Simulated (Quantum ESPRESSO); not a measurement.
# Mg2Ge: band edges, effective masses and transport, part 3 of 4

Aim: where do the bands of Mg2Ge have their extrema, how heavy are electrons and holes, and what Seebeck coefficient follows?

Quantum ESPRESSO 7.5; DFT LDA, scalar-relativistic, plane waves, PseudoDojo norm-conserving pseudopotentials.

So far, gap on the ground-state mesh (eV): step 2 (a first look on a coarse mesh) 0.130; step 3 (k-mesh 10×10×10, smearing width 0.002 Ry, SCF threshold …) 0.138.

The database entry behind the starting cell differs from later determinations by our own check (0.1 to 0.3 % short, probably kX units), so it need not match the best structure at ambient conditions.

### 4. Band mesh and path

A mesh of 16×16×16 points at fixed density shows where the extrema lie and feeds the interpolation.

File nscf.in:

```
&control
  verbosity = 'high'
   calculation = 'nscf'
   prefix = 'x'
   outdir = './tmp'
   pseudo_dir = './pseudo'
/
&system
  nbnd = 26
   ibrav = 0
   nat = 3
   ntyp = 2
   ecutwfc = 84.0
   occupations = 'smearing'
   smearing = 'gaussian'
   degauss = 0.002
/
&electrons
  diago_full_acc = .true.
  diago_thr_init = 1.0d-9
   conv_thr = 1.0d-12
   mixing_beta = 0.7
   electron_maxstep = 100
/
ATOMIC_SPECIES
 Mg     24.3050  Mg.upf
 Ge     72.6300  Ge.upf
CELL_PARAMETERS angstrom
     0.000000000    3.189000000    3.189000000
     3.189000000    0.000000000    3.189000000
     3.189000000    3.189000000    0.000000000
ATOMIC_POSITIONS crystal
 Mg     0.250000000   0.250000000   0.250000000
 Mg     0.750000000   0.750000000   0.750000000
 Ge     0.000000000   0.000000000   0.000000000
K_POINTS automatic
 16 16 16 0 0 0
```

Run with:

```sh
$ OMP_NUM_THREADS=1 mpirun -n 4 pw.x -nk 4 -in nscf.in > nscf.out
```

The log of the run:

```text
[banner, memory and clock lines left out]
Program PWSCF v.7.5

     Atomic positions and unit cell read from directory:
     ./tmp/x.save/

     Message from routine setup:
     using ibrav=0 with symmetry is DISCOURAGED, use correct ibrav instead

     G-vector sticks info

     bravais-lattice index     =            0
     lattice parameter (alat)  =       8.5225  a.u.
     unit-cell volume          =     437.7137 (a.u.)^3
     number of atoms/cell      =            3
     number of atomic types    =            2
     number of electrons       =        34.00
     number of Kohn-Sham states=           26
     kinetic-energy cutoff     =      84.0000  Ry
     charge density cutoff     =     336.0000  Ry
     Exchange-correlation= SLA  PW   NOGX NOGC
                           (   1   4   0   0   0   0   0)

     celldm(1)=   8.522527  celldm(2)=   0.000000  celldm(3)=   0.000000
     celldm(4)=   0.000000  celldm(5)=   0.000000  celldm(6)=   0.000000

     crystal axes: (cart. coord. in units of alat)
               a(1) = (   0.000000   0.707107   0.707107 )
               a(2) = (   0.707107   0.000000   0.707107 )
               a(3) = (   0.707107   0.707107   0.000000 )

     reciprocal axes: (cart. coord. in units 2 pi/alat)
               b(1) = ( -0.707107  0.707107  0.707107 )
               b(2) = (  0.707107 -0.707107  0.707107 )
               b(3) = (  0.707107  0.707107 -0.707107 )

     PseudoPot. # 1 for Mg read from file:
     ./pseudo/Mg.upf
     Pseudo is Norm-conserving, Zval = 10.0
     Using radial grid of 1510 points,  4 beta functions with:
                l(1) =   0
                l(2) =   0
                l(3) =   1
                l(4) =   1

     PseudoPot. # 2 for Ge read from file:
     ./pseudo/Ge.upf
     Pseudo is Norm-conserving + core correction, Zval = 14.0
     Using radial grid of 1524 points,  6 beta functions with:
                l(1) =   0
                l(2) =   0
                l(3) =   1
                l(4) =   1
                l(5) =   2
                l(6) =   2

     atomic species   valence    mass     pseudopotential
     Mg               10.00    24.30500     Mg( 1.00)
     Ge               14.00    72.63000     Ge( 1.00)

     48 Sym. Ops., with inversion, found

   Cartesian axes

     site n.     atom                  positions (alat units)
         1        Mg     tau(   1) = (   0.3535534   0.3535534   0.3535534  )
         2        Mg     tau(   2) = (   1.0606602   1.0606602   1.0606602  )
         3        Ge     tau(   3) = (   0.0000000   0.0000000   0.0000000  )

   Crystallographic axes

     site n.     atom                  positions (cryst. coord.)
         1        Mg     tau(   1) = (  0.2500000  0.2500000  0.2500000  )
         2        Mg     tau(   2) = (  0.7500000  0.7500000  0.7500000  )
         3        Ge     tau(   3) = (  0.0000000  0.0000000  0.0000000  )

     number of k points=   145  Gaussian smearing, width (Ry)=  0.0020
                       cart. coord. in units 2pi/alat
        k(    1) = (   0.0000000   0.0000000   0.0000000), wk =   0.0004883
        k(    2) = (   0.0441942   0.0441942  -0.0441942), wk =   0.0039062
        k(    3) = (   0.0883883   0.0883883  -0.0883883), wk =   0.0039062
        k(    4) = (   0.1325825   0.1325825  -0.1325825), wk =   0.0039062
        k(    5) = (   0.1767767   0.1767767  -0.1767767), wk =   0.0039062
        k(    6) = (   0.2209709   0.2209709  -0.2209709), wk =   0.0039062
        [...]

                       cryst. coord.
        k(    1) = (   0.0000000   0.0000000   0.0000000), wk =   0.0004883
        k(    2) = (   0.0000000   0.0000000   0.0625000), wk =   0.0039062
        k(    3) = (   0.0000000   0.0000000   0.1250000), wk =   0.0039062
        k(    4) = (   0.0000000   0.0000000   0.1875000), wk =   0.0039062
        k(    5) = (   0.0000000   0.0000000   0.2500000), wk =   0.0039062
        k(    6) = (  -0.0000000  -0.0000000   0.3125000), wk =   0.0039062
        [...]

     Dense  grid:    45671 G-vectors     FFT dimensions: (  50,  50,  50)

     Dynamical RAM for                 wfc:       2.26 MB

     Dynamical RAM for     wfc (w. buffer):       2.26 MB

     Dynamical RAM for           str. fact:       1.39 MB

     Dynamical RAM for           local pot:       0.00 MB

     Dynamical RAM for          nlocal pot:       2.95 MB

     Dynamical RAM for                qrad:       2.94 MB

     Dynamical RAM for          rho,v,vnew:       4.95 MB

     Dynamical RAM for           G-vectors:       2.96 MB

     Dynamical RAM for          h,s,v(r/c):       0.12 MB

     Dynamical RAM for          <psi|beta>:       0.01 MB

     Dynamical RAM for                 psi:       4.52 MB

     Dynamical RAM for                hpsi:       4.52 MB

     Dynamical RAM for      wfcinit/wfcrot:       4.53 MB

     The potential is recalculated from file :
     ./tmp/x.save/charge-density

     Starting wfcs are   19 randomized atomic wfcs +    7 random wfcs

     Band Structure Calculation
     Davidson diagonalization with overlap

     Computing kpt #:     1  of    37 on this pool

     Computing kpt #:     2  of    37 on this pool

     Computing kpt #:     3  of    37 on this pool

     Computing kpt #:     4  of    37 on this pool

     Computing kpt #:     5  of    37 on this pool

     Computing kpt #:     6  of    37 on this pool

     Computing kpt #:     7  of    37 on this pool

     Computing kpt #:     8  of    37 on this pool

     Computing kpt #:     9  of    37 on this pool

     Computing kpt #:    10  of    37 on this pool

     Computing kpt #:    11  of    37 on this pool

     Computing kpt #:    12  of    37 on this pool

     Computing kpt #:    13  of    37 on this pool

     Computing kpt #:    14  of    37 on this pool

     Computing kpt #:    15  of    37 on this pool

     Computing kpt #:    16  of    37 on this pool

[...]
Computing kpt #:    30  of    37 on this pool

     Computing kpt #:    31  of    37 on this pool

     Computing kpt #:    32  of    37 on this pool

     Computing kpt #:    33  of    37 on this pool

     Computing kpt #:    34  of    37 on this pool

     Computing kpt #:    35  of    37 on this pool

     Computing kpt #:    36  of    37 on this pool

     Computing kpt #:    37  of    37 on this pool

     ethr =  1.00E-09,  avg # of iterations = 26.7

     End of band structure calculation

          k = 0.0000 0.0000 0.0000 (  5769 PWs)   bands (ev):

   -68.4400 -68.4369 -35.8753 -35.8753 -35.8753 -35.8612 -35.8612 -35.8612
   -16.7944 -16.7944 -16.7944 -16.7740 -16.7740  -2.7911   7.0133   7.0133
     7.0133   7.9110   9.8150   9.8150   9.8150  12.9623  13.1985  13.1985
    14.0560  14.0560

          k = 0.0442 0.0442-0.0442 (  5718 PWs)   bands (ev):

   -68.4400 -68.4369 -35.8751 -35.8751 -35.8751 -35.8613 -35.8613 -35.8613
   -16.7944 -16.7944 -16.7944 -16.7740 -16.7740  -2.7585   6.4785   6.9690
     6.9690   8.2939   9.8789   9.8956   9.8956  12.8264  12.8264  13.1660
    13.9466  14.5512

          k = 0.0884 0.0884-0.0884 (  5718 PWs)   bands (ev):

   -68.4399 -68.4370 -35.8748 -35.8747 -35.8747 -35.8618 -35.8617 -35.8617
   -16.7944 -16.7943 -16.7943 -16.7739 -16.7739  -2.6622   5.6361   6.8551
     6.8551   8.5594  10.0921  10.0921  10.2516  12.3608  12.3608  13.4073
    14.0079  15.4115

          k = 0.1326 0.1326-0.1326 (  5708 PWs)   bands (ev):

   -68.4398 -68.4372 -35.8742 -35.8741 -35.8741 -35.8625 -35.8624 -35.8624
   -16.7944 -16.7941 -16.7941 -16.7739 -16.7739  -2.5069   4.7852   6.7101
     6.7101   8.4906  10.2675  10.2675  10.9511  12.1360  12.1360  13.1152
    14.8402  16.3962

     [... levels at further points cut ...]
          k =-0.7071 0.3536 0.0000 (  5680 PWs)   bands (ev):

   -68.4385 -68.4385 -35.8781 -35.8778 -35.8684 -35.8684 -35.8591 -35.8590
   -16.7941 -16.7941 -16.7923 -16.7742 -16.7733  -1.0877   3.3178   3.3178
     4.3133   9.7967  10.7071  10.7492  10.7492  15.4007  15.4007  16.5117
    17.8525  18.4368

     the Fermi energy is     7.0823 ev
     (compare with:     7.0821 eV, computed in scf)

     XML data file, pseudopotentials, collected wavefunctions
```

Elapsed: 22 s, on 4 MPI ranks of Intel Xeon 6975P-C (Granite Rapids), shared host; peak memory 0.08 GiB; 86 s of CPU time.

This step gave:

* gap on the band mesh: 0.1376 eV

### 5. Effective masses

The curvature is taken from levels at small steps around each extremum, in 13 directions and at two step lengths.

bands.in, as its differences from nscf.in of step 4:

```diff
@@ -2,3 +2,3 @@
   verbosity = 'high'
-   calculation = 'nscf'
+   calculation = 'bands'
    prefix = 'x'
@@ -35,3 +35,12 @@
  Ge     0.000000000   0.000000000   0.000000000
-K_POINTS automatic
- 16 16 16 0 0 0
+K_POINTS crystal
+ 212
+   0.000000000 -0.500000000 -0.500000000 1
+   0.000000000 -0.479698195 -0.479698195 1
+   0.020301805 -0.500000000 -0.479698195 1
+   0.020301805 -0.479698195 -0.500000000 1
+   0.014355544 -0.485644456 -0.471288913 1
+  -0.014355544 -0.485644456 -0.500000000 1
+   0.014355544 -0.471288913 -0.485644456 1
+  -0.014355544 -0.500000000 -0.485644456 1
+      [... 204 more points cut here ...]
```

Run with:

```sh
$ OMP_NUM_THREADS=1 mpirun -n 4 pw.x -nk 4 -in bands.in > bands.out
```

The log of the run:

```text
[banner, memory and clock lines left out]
Program PWSCF v.7.5

     Atomic positions and unit cell read from directory:
     ./tmp/x.save/

     Message from routine setup:
     using ibrav=0 with symmetry is DISCOURAGED, use correct ibrav instead

     G-vector sticks info

     bravais-lattice index     =            0
     lattice parameter (alat)  =       8.5225  a.u.
     unit-cell volume          =     437.7137 (a.u.)^3
     number of atoms/cell      =            3
     number of atomic types    =            2
     number of electrons       =        34.00
     number of Kohn-Sham states=           26
     kinetic-energy cutoff     =      84.0000  Ry
     charge density cutoff     =     336.0000  Ry
     Exchange-correlation= SLA  PW   NOGX NOGC
                           (   1   4   0   0   0   0   0)

     celldm(1)=   8.522527  celldm(2)=   0.000000  celldm(3)=   0.000000
     celldm(4)=   0.000000  celldm(5)=   0.000000  celldm(6)=   0.000000

     crystal axes: (cart. coord. in units of alat)
               a(1) = (   0.000000   0.707107   0.707107 )
               a(2) = (   0.707107   0.000000   0.707107 )
               a(3) = (   0.707107   0.707107   0.000000 )

     reciprocal axes: (cart. coord. in units 2 pi/alat)
               b(1) = ( -0.707107  0.707107  0.707107 )
               b(2) = (  0.707107 -0.707107  0.707107 )
               b(3) = (  0.707107  0.707107 -0.707107 )

     PseudoPot. # 1 for Mg read from file:
     ./pseudo/Mg.upf
     Pseudo is Norm-conserving, Zval = 10.0
     Using radial grid of 1510 points,  4 beta functions with:
                l(1) =   0
                l(2) =   0
                l(3) =   1
                l(4) =   1

     PseudoPot. # 2 for Ge read from file:
     ./pseudo/Ge.upf
     Pseudo is Norm-conserving + core correction, Zval = 14.0
     Using radial grid of 1524 points,  6 beta functions with:
                l(1) =   0
                l(2) =   0
                l(3) =   1
                l(4) =   1
                l(5) =   2
                l(6) =   2

     atomic species   valence    mass     pseudopotential
     Mg               10.00    24.30500     Mg( 1.00)
     Ge               14.00    72.63000     Ge( 1.00)

     48 Sym. Ops., with inversion, found

   Cartesian axes

     site n.     atom                  positions (alat units)
         1        Mg     tau(   1) = (   0.3535534   0.3535534   0.3535534  )
         2        Mg     tau(   2) = (   1.0606602   1.0606602   1.0606602  )
         3        Ge     tau(   3) = (   0.0000000   0.0000000   0.0000000  )

   Crystallographic axes

     site n.     atom                  positions (cryst. coord.)
         1        Mg     tau(   1) = (  0.2500000  0.2500000  0.2500000  )
         2        Mg     tau(   2) = (  0.7500000  0.7500000  0.7500000  )
         3        Ge     tau(   3) = (  0.0000000  0.0000000  0.0000000  )

     number of k points=   212  Gaussian smearing, width (Ry)=  0.0020
                       cart. coord. in units 2pi/alat
        k(    1) = (  -0.7071068   0.0000000   0.0000000), wk =   0.0094340
        k(    2) = (  -0.6783957   0.0000000  -0.0000000), wk =   0.0094340
        k(    3) = (  -0.7071068   0.0287111  -0.0000000), wk =   0.0094340
        k(    4) = (  -0.7071068   0.0000000   0.0287111), wk =   0.0094340
        k(    5) = (  -0.6868050   0.0203018   0.0000000), wk =   0.0094340
        k(    6) = (  -0.6868050  -0.0203018   0.0000000), wk =   0.0094340
        [...]

                       cryst. coord.
        k(    1) = (   0.0000000  -0.5000000  -0.5000000), wk =   0.0094340
        k(    2) = (   0.0000000  -0.4796982  -0.4796982), wk =   0.0094340
        k(    3) = (   0.0203018  -0.5000000  -0.4796982), wk =   0.0094340
        k(    4) = (   0.0203018  -0.4796982  -0.5000000), wk =   0.0094340
        k(    5) = (   0.0143555  -0.4856445  -0.4712889), wk =   0.0094340
        k(    6) = (  -0.0143555  -0.4856445  -0.5000000), wk =   0.0094340
        [...]

     Dense  grid:    45671 G-vectors     FFT dimensions: (  50,  50,  50)

     Dynamical RAM for                 wfc:       2.26 MB

     Dynamical RAM for     wfc (w. buffer):       2.26 MB

     Dynamical RAM for           str. fact:       1.39 MB

     Dynamical RAM for           local pot:       0.00 MB

     Dynamical RAM for          nlocal pot:       2.95 MB

     Dynamical RAM for                qrad:       2.94 MB

     Dynamical RAM for          rho,v,vnew:       4.95 MB

     Dynamical RAM for           G-vectors:       2.96 MB

     Dynamical RAM for          h,s,v(r/c):       0.12 MB

     Dynamical RAM for          <psi|beta>:       0.01 MB

     Dynamical RAM for                 psi:       4.52 MB

     Dynamical RAM for                hpsi:       4.52 MB

     Dynamical RAM for      wfcinit/wfcrot:       4.53 MB

     The potential is recalculated from file :
     ./tmp/x.save/charge-density

     Starting wfcs are   19 randomized atomic wfcs +    7 random wfcs

     Band Structure Calculation
     Davidson diagonalization with overlap

     Computing kpt #:     1  of    53 on this pool

     Computing kpt #:     2  of    53 on this pool

     Computing kpt #:     3  of    53 on this pool

     Computing kpt #:     4  of    53 on this pool

     Computing kpt #:     5  of    53 on this pool

     Computing kpt #:     6  of    53 on this pool

     Computing kpt #:     7  of    53 on this pool

     Computing kpt #:     8  of    53 on this pool

     Computing kpt #:     9  of    53 on this pool

     Computing kpt #:    10  of    53 on this pool

     Computing kpt #:    11  of    53 on this pool

     Computing kpt #:    12  of    53 on this pool

     Computing kpt #:    13  of    53 on this pool

     Computing kpt #:    14  of    53 on this pool

     Computing kpt #:    15  of    53 on this pool

     Computing kpt #:    16  of    53 on this pool

[...]
Computing kpt #:    46  of    53 on this pool

     Computing kpt #:    47  of    53 on this pool

     Computing kpt #:    48  of    53 on this pool

     Computing kpt #:    49  of    53 on this pool

     Computing kpt #:    50  of    53 on this pool

     Computing kpt #:    51  of    53 on this pool

     Computing kpt #:    52  of    53 on this pool

     Computing kpt #:    53  of    53 on this pool

     ethr =  1.00E-09,  avg # of iterations = 27.1

     End of band structure calculation

          k =-0.7071 0.0000 0.0000 (  5706 PWs)   bands (ev):

   -68.4390 -68.4379 -35.8789 -35.8770 -35.8770 -35.8598 -35.8598 -35.8583
   -16.7958 -16.7923 -16.7923 -16.7747 -16.7729  -1.1173   2.4603   5.0028
     5.0028   7.1509   7.4987  14.8678  14.8678  15.8765  15.9579  16.3365
    16.3365  17.2202

          k =-0.6784 0.0000-0.0000 (  5682 PWs)   bands (ev):

   -68.4390 -68.4379 -35.8788 -35.8770 -35.8770 -35.8598 -35.8598 -35.8584
   -16.7958 -16.7923 -16.7923 -16.7747 -16.7729  -1.1290   2.4771   5.0077
     5.0077   7.1620   7.5044  14.8095  14.8095  15.7927  15.9180  16.4018
    16.4018  17.2883

          k =-0.7071 0.0287-0.0000 (  5690 PWs)   bands (ev):

   -68.4390 -68.4379 -35.8789 -35.8770 -35.8769 -35.8598 -35.8598 -35.8583
   -16.7958 -16.7924 -16.7923 -16.7747 -16.7729  -1.1168   2.4661   4.9753
     4.9857   7.1834   7.5366  14.7692  14.8720  15.6132  15.9125  16.3389
    16.6437  17.2752

          k =-0.7071 0.0000 0.0287 (  5690 PWs)   bands (ev):

   -68.4390 -68.4379 -35.8789 -35.8770 -35.8769 -35.8598 -35.8598 -35.8583
   -16.7958 -16.7924 -16.7923 -16.7747 -16.7729  -1.1168   2.4661   4.9753
     4.9857   7.1834   7.5366  14.7692  14.8720  15.6132  15.9125  16.3389
    16.6437  17.2752

     [... levels at further points cut ...]
          k = 0.0124-0.0124-0.0124 (  5769 PWs)   bands (ev):

   -68.4400 -68.4369 -35.8753 -35.8753 -35.8753 -35.8612 -35.8612 -35.8612
   -16.7944 -16.7944 -16.7944 -16.7740 -16.7740  -2.7885   6.9522   7.0097
     7.0097   7.9613   9.8184   9.8217   9.8217  12.9795  13.1539  13.1539
    14.0461  14.1102

     XML data file, pseudopotentials, collected wavefunctions
```

It took 32 s on 4 MPI ranks; peak memory 0.08 GiB; 2.1 min of CPU time.

This step gave:

| Property | Result |
| --- | --- |
| gap | 0.1376 eV |
| least direct gap at the extrema | 0.8977 eV |

Principal masses from central differences at 0.008 and 0.03 1/Å; none where several bands meet, where no mass tensor could be fitted or where the gap at the point is too small for a parabola; 0.04 and 0.08 1/Å away from Γ, extrapolated to zero step, since the plane-wave count jumps with k. Band extrema:

```
      band  point  k1    k2    k3  valleys in the zone  degeneracy  E - E_VBM (eV)  direct gap there (eV)  m1 (m_e)  m2 (m_e)  m3 (m_e)  DOS mass of one valley (m_e)  conductivity mass (m_e)  non-parabolicity (1/eV)
conduction      X   0  -0.5  -0.5                    3           1          0.1376                  2.148     0.188     0.188     0.542                         0.268                    0.241                        -
conduction      Γ   0     0     0                    1           1          0.8977                 0.8977    0.0636    0.0636    0.0636                        0.0636                   0.0636                      1.3
conduction      L   0     0  -0.5                    4           1          0.9002                  1.638    0.0948    0.0948      1.53                         0.239                    0.138                      0.5
   valence      Γ   0     0     0                    1           3               0                 0.8977         -         -         -                             -                        -                        -
```

Cartesian directions of the cell. Directional masses, by row:

| band | point | branch from the edge | offset from the edge (eV) | m along 100 (m_e) | m along 010 (m_e) | m along 001 (m_e) | m along 110 (m_e) | m along 101 (m_e) | m along 011 (m_e) | m along 111 (m_e) |
| --- | --- | --- | --- | --- | --- | --- | --- | --- | --- | --- |
| conduction | X | 1 | 0 | 0.55 | 0.186 | 0.186 | 0.278 | 0.278 | 0.191 | 0.241 |
| conduction | Γ | 1 | 0 | 0.0636 | 0.0636 | 0.0636 | 0.0636 | 0.0636 | 0.0636 | 0.0637 |
| conduction | L | 1 | 0 | 0.138 | 0.138 | 0.138 | 0.253 | 0.095 | 0.095 | 0.106 |
| valence | Γ | 1 | 0 | 0.34 | 0.34 | 0.34 | 7.58 | 7.58 | 7.58 | 0.94 |
| valence | Γ | 2 | 0 | 0.34 | 0.34 | 0.34 | 0.34 | 0.34 | 0.34 | 0.94 |
| valence | Γ | 3 | 0 | 0.0662 | 0.0662 | 0.0662 | 0.0559 | 0.0559 | 0.0559 | 0.0531 |

Band alignment, in eV, zero at the valence-band maximum:

```csv
,energy (eV)
conduction X,0.14
conduction Γ,0.90
conduction L,0.90
valence Γ,0.00
valence Γ,0.00
valence Γ,0.00
```

The refined gap is 0.138 eV, within a few meV of the value on the ground-state mesh. The valence top is threefold here, which spin–orbit coupling would split.

[end of part 3 of 4]

[Launcher and loader lines and one remark on files are left out of these logs.]

[Logs are printed without paths, hosts, clocks, repeated set-up lines and the standing remarks that a program may print on its own settings, such as how far it seeks lower states.]

[Hosts, paths, dates, database ids (printed as entryN), source tags and the programs' standing remarks are cut or masked in the printed files.]
